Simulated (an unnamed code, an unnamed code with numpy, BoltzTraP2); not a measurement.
**MgO (Periclase): band edges, effective masses and transport**

Aim: where do the bands of MgO (Periclase) have their extrema, how heavy are electrons and holes, and what Seebeck coefficient follows?

Calculated with the unnamed code; DFT PBEsol, scalar-relativistic, plane waves, PAW.

**What experiment says.**

For MgO, rocksalt (bulk crystal), “Electronic structure of alkaline earth and post-transition metal oxides” (2009, arxiv:0908.1581) quotes earlier work: band gap (literature experimental gap) 7.83 eV [Literature value based on experiment; other listed experimental values range from 7.7 to …].

This is a report of a sequence of runs, with most program output left out.

The database entry behind the starting cell differs from later determinations by our own check (about 0.1 % long), so it need not match the best structure at ambient conditions.

## (1) Starting point

It takes space group Fm-3m (No. 225, cubic). Conventional cell: a = 4.217 Å, b = 4.217 Å, c = 4.217 Å, α = 90.00°, β = 90.00°, γ = 90.00°. Nearest to Mg lie 6 O at 2.11 Å. O has 6 Mg at 2.11 Å nearest. Farther neighbours and most contacts between anions are not listed.

Structure file:

```cif
data_structure
_symmetry_space_group_name_H-M 'Fm-3m'
_symmetry_Int_Tables_number 225
_cell_length_a 4.2170
_cell_length_b 4.2170
_cell_length_c 4.2170
_cell_angle_alpha 90.000
_cell_angle_beta 90.000
_cell_angle_gamma 90.000
_cell_volume 74.99
loop_
_atom_site_label
_atom_site_type_symbol
_atom_site_symmetry_multiplicity
_atom_site_Wyckoff_symbol
_atom_site_fract_x
_atom_site_fract_y
_atom_site_fract_z
_atom_site_occupancy
Mg1 Mg 4 a 0.00000 0.00000 0.00000 1
O1 O 4 b 0.50000 0.00000 0.00000 1
```

## (2) A first look on a coarse mesh

A cheap first run: it tells metal from semiconductor and sets the mesh and the occupations of what follows.

The input, input.yaml:

```yaml
crystal:
  lattice:
    - [0.0, 2.1085, 2.1085]
    - [2.1085, 0.0, 2.1085]
    - [2.1085, 2.1085, 0.0]
  atoms:
    - { symbol: Mg, position: [0.0, 0.0, 0.0] }
    - { symbol: O, position: [0.5, 0.5, 0.5] }
kpoints:
  mp_grid: { grid: [8, 8, 8] }
hamiltonian:
  xc: pbesol
scf:
  occupations: { method: gaussian, width: 0.05 }
output:
  forces: true
  stress: true
  eigenvalues: true
```

Launch:

```console
$ dft run input.yaml --threads 4 --pin off --max-ram 9216MiB --backend cpu --events-out ev --progress --plain --runs-dir out
```

Elapsed: 0.29 s, on 4 threads of Arm Neoverse V2, shared host; peak memory 0.24 GiB; 0.69 s of CPU time.

This step gave:

```yaml
free_energy: -2475.8713 eV
pressure: -0.3264 GPa
energy_per_atom: -1237.9356 eV
volume_per_atom: 9.374 Å³
vbm_k: 0, 0, 0
cbm_k: 0, 0, 0
gap_on_the_ground_state_mesh: 4.600 eV
direct_gap_on_the_ground_state_mesh: 4.600 eV
```

The cell starts near rest (-0.3 GPa), and the mesh shows a gap of 4.60 eV.

## (3) Run at the given cell

The cell keeps its given size, so that the results do not carry the functional's error in volume. Symmetry or small forces leave the ions in place.

input.yaml, the sections that differ from step 2:

```yaml
kpoints:
  mp_grid: { grid: [10, 10, 10] }
scf:
  occupations: { method: gaussian, width: 0.02 }
output:
  forces: true
  stress: true
  eigenvalues: true
  populations: true
  write_density: true
  write_potential: true
  elf: true
  volumetric_format: npy
# crystal, hamiltonian: as in step 2
```

Elapsed: 0.42 s, on 4 threads; peak memory 0.26 GiB; 1.2 s of CPU time.

This step gave:

| Quantity | Value |
| --- | --- |
| free energy | -2475.8714 eV |
| pressure | -0.3211 GPa |
| energy per atom | -1237.9357 eV |

Valence density in the ac plane of the conventional cell at fractional y = 0.000, with atoms of Mg and O within 0.2 Å of it. It is the smooth field of the valence electrons, not physical close to the nuclei.

Ten steps, logarithmic in the rise over the least value, from '_' (0 e/Å³) to '@' (26 e/Å³), each cell a mean:
```
@@##::__::==****++--....++%%
++--____..--==++==::____::++
..________..::::::..______..
....__________..__________..
----..______::--..____..::--
**++--..__--##%%++..__::==++
##**--....++@@@@%%--..::++**
**++--....++%%@@##::__::==**
++==::____::++++--____..--==
::::..______....________..::
..__________......__________
--..____..::------..______::
%%++..__::==++**++--..__--##
@@%%--..::++**##**--....++@@
```
Columns run along a (4.2 Å), rows up along c (4.2 Å), edges of the conventional cell, whose origin can differ from the input's. Atoms in or near the plane, at fractional coordinates: Mg at (0.00, 0.00), Mg at (0.50, 0.50), O at (0.50, 0.00), O at (0.00, 0.50).

Electrostatic potential energy in the ac plane of the conventional cell at fractional y = 0.000, with atoms of Mg and O within 0.2 Å of it. With pseudopotentials it is smooth inside the atoms' cores, unlike the true potential.

Values in eV, 14 rows by 14 columns, each cell a mean:
```
-64 -44 -10   5   8 -13 -33 -39 -26   0   8   1 -24 -58
-30 -16   0   8  10   4 -13 -17  -5   9  10   5  -6 -24
 -1   3   7  10  11  10   8   6   9  11  11   9   5   1
  8   9  10  11  10   8   5   5   6   9  10  11  10   8
 -4   4  10  10   7   0 -10 -14  -5   4   9  11   9   0
-30 -18   4   9   3 -16 -44 -53 -32  -5   6   9  -5 -26
-46 -30  -4   8  -1 -30 -64 -65 -53 -14   5   6 -17 -39
-39 -26   0   8   1 -24 -58 -64 -44 -10   5   8 -13 -33
-17  -5   9  10   5  -6 -24 -30 -16   0   8  10   4 -13
  6   9  11  11   9   5   1  -1   3   7  10  11  10   8
  5   6   9  10  11  10   8   8   9  10  11  10   8   5
-14  -5   4   9  11   9   0  -4   4  10  10   7   0 -10
-53 -32  -5   6   9  -5 -26 -30 -18   4   9   3 -16 -44
-65 -53 -14   5   6 -17 -39 -46 -30  -4   8  -1 -30 -64
```
Columns run along a (4.2 Å; values clipped at the 3rd and 97th percentile), rows up along c (4.2 Å), edges of the conventional cell, whose origin can differ from the input's. Atoms in or near the plane, at fractional coordinates: Mg at (0.00, 0.00), Mg at (0.50, 0.50), O at (0.50, 0.00), O at (0.00, 0.50).

ELF in the ac plane of the conventional cell at fractional y = 0.000, with atoms of Mg and O within 0.2 Å of it. It is the smooth field of the valence electrons, not physical close to the nuclei.

Ten even steps from '0' (0.06) to '9' (0.81), each cell a mean:
```
34128976995033
32016999984013
00003688751000
55310122210145
99730011101589
89950244312799
48950332412896
69950333412897
99840133201699
87510000000368
22101455531012
11015899973001
43127998995024
24128964895033
```
Columns run along a (4.2 Å), rows up along c (4.2 Å), edges of the conventional cell, whose origin can differ from the input's. Atoms in or near the plane, at fractional coordinates: Mg at (0.00, 0.00), Mg at (0.50, 0.50), O at (0.50, 0.00), O at (0.00, 0.50).

## (4) Bands over the whole zone

Transport needs the bands over the whole zone. They are solved at fixed density on 24×24×24 points, with empty bands.

input.yaml, the sections that differ from step 3:

```yaml
kpoints:
  mp_grid: { grid: [10, 10, 10] }
  band_path:
    path:
      - [[0.0, 0.0, 0.0], [0.5, 0.0, 0.5], [0.625, 0.25, 0.625]]
      - [[0.375, 0.375, 0.75], [0.0, 0.0, 0.0], [0.5, 0.5, 0.5], [0.5, 0.25, 0.75], [0.5, 0.0, 0.5]]
    npoints: 8
scf:
  occupations: { method: gaussian, width: 0.01 }
  n_extra_bands: 8
output:
  eigenvalues: true
  boltztrap: { nscf_kmesh: [24, 24, 24] }
checkpoint:
  read: start.run
  write: ck
  compress: false
  write_wavefunctions: false
  write_every: 100000
# crystal, hamiltonian: as in step 3
```

It took 1.4 s on 4 threads; peak memory 0.28 GiB.

Electronic bands along the path, in eV, zero at the Fermi level of the run; v1 is the highest filled band, c1 the lowest empty one:

```csv
point,v3,v2,v1,c1
Γ,-2.30,-2.30,-2.30,2.30
halfway,-4.96,-3.04,-3.04,5.65
X,-6.40,-3.65,-3.65,6.65
halfway,-6.25,-4.11,-3.60,7.04
U,-5.81,-5.03,-3.45,7.63
jump to K,-5.81,-5.03,-3.45,7.63
halfway,-5.26,-3.49,-2.69,5.74
Γ,-2.30,-2.30,-2.30,2.30
halfway,-4.99,-2.64,-2.64,4.66
L,-6.96,-2.95,-2.95,5.43
halfway,-6.33,-4.25,-3.29,7.21
W,-5.27,-5.27,-4.08,9.18
halfway,-6.10,-4.21,-3.87,7.54
X,-6.40,-3.65,-3.65,6.65
```

On this path the gap is direct, 4.60 eV, with the valence top at Γ and the conduction bottom at Γ.

## (5) Curvature at the band edges

The curvature is taken from levels at small steps around each extremum, in 13 directions and at two step lengths.

input.yaml, the sections that differ from step 4:

```yaml
kpoints:
  mp_grid: { grid: [10, 10, 10] }
output:
  eigenvalues: true
  eigenstates:
    kpoints:
      - [0.0, 0.0, 0.0]
      - [0.0, 0.002684626, 0.002684626]
      - [0.002684626, 0.0, 0.002684626]
      - [0.002684626, 0.002684626, 0.0]
      - [0.001898317, 0.001898317, 0.003796634]
      - [-0.001898317, 0.001898317, 0.0]
      - [0.001898317, 0.003796634, 0.001898317]
      - [-0.001898317, 0.0, 0.001898317]
      [... 98 more points cut here ...]
# crystal, hamiltonian, scf, checkpoint: as in step 4
```

Elapsed: 0.66 s, on 4 threads; peak memory 0.25 GiB.

This step gave:

| Item | Value |
| --- | --- |
| gap | 4.600 eV |
| least direct gap at the extrema | 4.600 eV |

Principal masses from central differences at 0.008 and 0.03 1/Å; none where several bands meet, where no mass tensor could be fitted or where the gap at the point is too small for a parabola. Band extrema:

```csv
band,point,k1,k2,k3,valleys in the zone,degeneracy,E - E_VBM (eV),direct gap there (eV),m1 (m_e),m2 (m_e),m3 (m_e),DOS mass of one valley (m_e),conductivity mass (m_e),non-parabolicity (1/eV)
conduction,Γ,0,0,0,1,1,4.6,4.6,0.34,0.34,0.34,0.34,0.34,-
valence,Γ,0,0,0,1,3,0,4.6,-,-,-,-,-,-
```

Cartesian directions of the cell. Directional masses, by row:

```csv
band,point,branch from the edge,offset from the edge (eV),m along 100 (m_e),m along 010 (m_e),m along 001 (m_e),m along 110 (m_e),m along 101 (m_e),m along 011 (m_e),m along 111 (m_e)
conduction,Γ,1,0,0.34,0.34,0.34,0.34,0.34,0.34,0.34
valence,Γ,1,0,2.09,2.09,2.09,5.68,5.68,5.68,3.61
valence,Γ,2,0,2.09,2.09,2.09,2.09,2.09,2.09,3.61
valence,Γ,3,0,0.381,0.381,0.381,0.341,0.341,0.341,0.33
```

Band alignment, in eV, zero at the valence-band maximum:

```csv
,energy (eV)
conduction Γ,4.60
valence Γ,0.00
valence Γ,0.00
valence Γ,0.00
```

The refined gap is 4.600 eV, within a few meV of the value on the ground-state mesh. The valence top is threefold here, which spin–orbit coupling would split.

## (6) Transport from the interpolated bands

Boltzmann transport with one relaxation time: doping only moves the chemical potential, and τ drops out of the Seebeck and Hall coefficients.

This step: DFT PBEsol, scalar-relativistic, plane waves, PAW (unnamed code with numpy post-processing).

Numbers from this step:

- hole density-of-states mass at 300 K: 5.13 m_e, all valleys
- electron density-of-states mass at 300 K: 0.347 m_e, all valleys; rough where light
- gap used: 4.600 eV

Rigid bands, constant relaxation time; rows that the mesh does not resolve are left out; x, y and z agree. Transport, by row, the first 40 of 46 rows:

```csv
T (K),"doping (cm^-3, + holes)",mu - E_VBM (eV),S x (uV/K),sigma/tau x (1/(Ω m s)),kappa_e/tau x (W/(m K s)),S² sigma/tau x (W/(m K² s)),"R_H, B along z (cm³/C)",Lorenz number (1e-8 V²/K²),conductivity mass (m_e),minority/majority carriers,mean S with tau ~ 1/DOS (uV/K)
300,-1.00e21,5.475,-11.8,5.64e19,4.15e14,7.80e9,-0.00625,2.45,0.5,3.10e-93,-2.6
300,-3.00e20,5.032,-25.1,2.04e19,1.47e14,1.28e10,-0.0208,2.41,0.415,2.80e-85,-10.1
300,-1.00e20,4.817,-48.2,7.42e18,5.22e13,1.72e10,-0.0625,2.35,0.38,3.60e-81,-31.2
300,-3.00e19,4.695,-99.3,2.36e18,1.52e13,2.33e10,-0.208,2.14,0.358,1.30e-78,-68.3
300,-3.00e18,4.592,-265.5,2.41e17,1.36e12,1.70e10,-2.08,1.88,0.351,7.10e-76,-224.6
300,-1.00e18,4.56,-357.3,8.04e16,4.46e11,1.03e10,-6.25,1.85,0.351,7.30e-75,-314.8
300,-1.00e17,4.499,-554.4,8.04e15,4.43e10,2.47e9,-62.5,1.84,0.351,7.80e-73,-511.1
300,1.00e17,0.2063,906.3,1.25e15,6.92e9,1.03e9,81.3,1.84,2.25,7.80e-73,859.9
300,1.00e18,0.1467,707.9,1.25e16,6.92e10,6.27e9,8.13,1.84,2.25,7.80e-75,661.5
300,3.00e18,0.1183,613.3,3.76e16,2.08e11,1.41e10,2.71,1.84,2.25,8.70e-76,566.9
300,1.00e19,0.0869,509.7,1.25e17,6.93e11,3.25e10,0.813,1.84,2.25,7.70e-77,463.5
300,3.00e19,0.0579,415.5,3.76e17,2.08e12,6.49e10,0.271,1.85,2.25,8.40e-78,369.7
300,1.00e20,0.0247,313.3,1.25e18,7.02e12,1.23e11,0.0809,1.87,2.25,7.00e-79,268.8
300,3.00e20,-0.0096,223.2,3.76e18,2.16e13,1.87e11,0.0267,1.92,2.25,6.20e-80,181.7
300,1.00e21,-0.0606,134.3,1.25e19,7.70e13,2.25e11,0.00789,2.06,2.26,2.60e-81,99.1
600,-1.00e21,5.471,-24.3,5.64e19,8.17e14,3.32e10,-0.00624,2.42,0.5,9.40e-47,-7.1
600,-3.00e20,5.027,-49.1,2.02e19,2.82e14,4.88e10,-0.0208,2.33,0.418,1.70e-42,-23.5
600,-1.00e20,4.806,-92.9,7.33e18,9.55e13,6.33e10,-0.0625,2.17,0.385,3.60e-40,-61.2
600,-3.00e19,4.672,-167.9,2.30e18,2.73e13,6.48e10,-0.208,1.98,0.368,1.60e-38,-127.6
600,-1.00e19,4.592,-252.6,7.78e17,8.80e12,4.96e10,-0.624,1.89,0.362,2.30e-37,-208.3
600,-3.00e18,4.521,-352.6,2.34e17,2.60e12,2.92e10,-2.08,1.85,0.361,3.00e-36,-306.8
600,-1.00e18,4.462,-446.2,7.82e16,8.62e11,1.56e10,-6.25,1.84,0.36,2.80e-35,-400
600,-1.00e17,4.342,-644.2,7.83e15,8.60e10,3.25e9,-62.5,1.83,0.36,2.90e-33,-597.7
600,1.00e17,0.4681,997.4,1.23e15,1.39e10,1.23e9,77.9,1.88,2.29,2.90e-33,947.8
600,1.00e18,0.349,799,1.23e16,1.39e11,7.86e9,7.79,1.88,2.29,2.90e-35,749.4
600,3.00e18,0.2922,704.3,3.69e16,4.17e11,1.83e10,2.6,1.88,2.29,3.20e-36,654.7
600,1.00e19,0.2298,600.6,1.23e17,1.39e12,4.44e10,0.779,1.88,2.29,2.90e-37,551.1
600,3.00e19,0.1726,506.2,3.69e17,4.18e12,9.46e10,0.26,1.89,2.29,3.20e-38,456.7
600,1.00e20,0.1089,403.1,1.23e18,1.40e13,2.00e11,0.0778,1.89,2.29,2.80e-39,353.9
600,3.00e20,0.048,310.3,3.69e18,4.23e13,3.55e11,0.0258,1.91,2.29,2.80e-40,261.9
600,1.00e21,-0.0283,212.9,1.22e19,1.45e14,5.54e11,0.00767,1.98,2.31,2.00e-41,166.9
900,-3.00e20,5.017,-72.4,2.00e19,4.01e14,1.05e11,-0.0209,2.23,0.423,4.40e-28,-38.2
900,-1.00e20,4.788,-130,7.19e18,1.33e14,1.21e11,-0.0626,2.06,0.392,2.50e-26,-89.1
900,-3.00e19,4.634,-215.5,2.24e18,3.86e13,1.04e11,-0.209,1.92,0.378,6.10e-25,-169.8
900,-1.00e19,4.531,-304.2,7.54e17,1.26e13,6.98e10,-0.626,1.86,0.374,6.90e-24,-256.4
900,-3.00e18,4.431,-405.9,2.27e17,3.77e12,3.74e10,-2.09,1.84,0.372,8.40e-23,-357.1
900,-1.00e18,4.344,-499.9,7.58e16,1.25e12,1.90e10,-6.26,1.83,0.372,7.70e-22,-451
900,-1.00e17,4.164,-698.1,7.59e15,1.25e11,3.70e9,-62.6,1.83,0.371,7.80e-20,-649
900,1.00e17,0.7519,1054,1.20e15,2.07e10,1.34e9,74.9,1.91,2.34,7.80e-20,999.1
900,1.00e18,0.5733,855.3,1.20e16,2.07e11,8.81e9,7.49,1.91,2.34,7.80e-22,800.7
```

[end of part 1 of 2]

[Launcher and loader lines and one remark on files are left out of these logs.]

[Logs are printed without paths, hosts, clocks, repeated set-up lines and the standing remarks that a program may print on its own settings, such as how far it seeks lower states.]

[Hosts, paths, dates, database ids (printed as entryN), source tags and the programs' standing remarks are cut or masked in the printed files.]
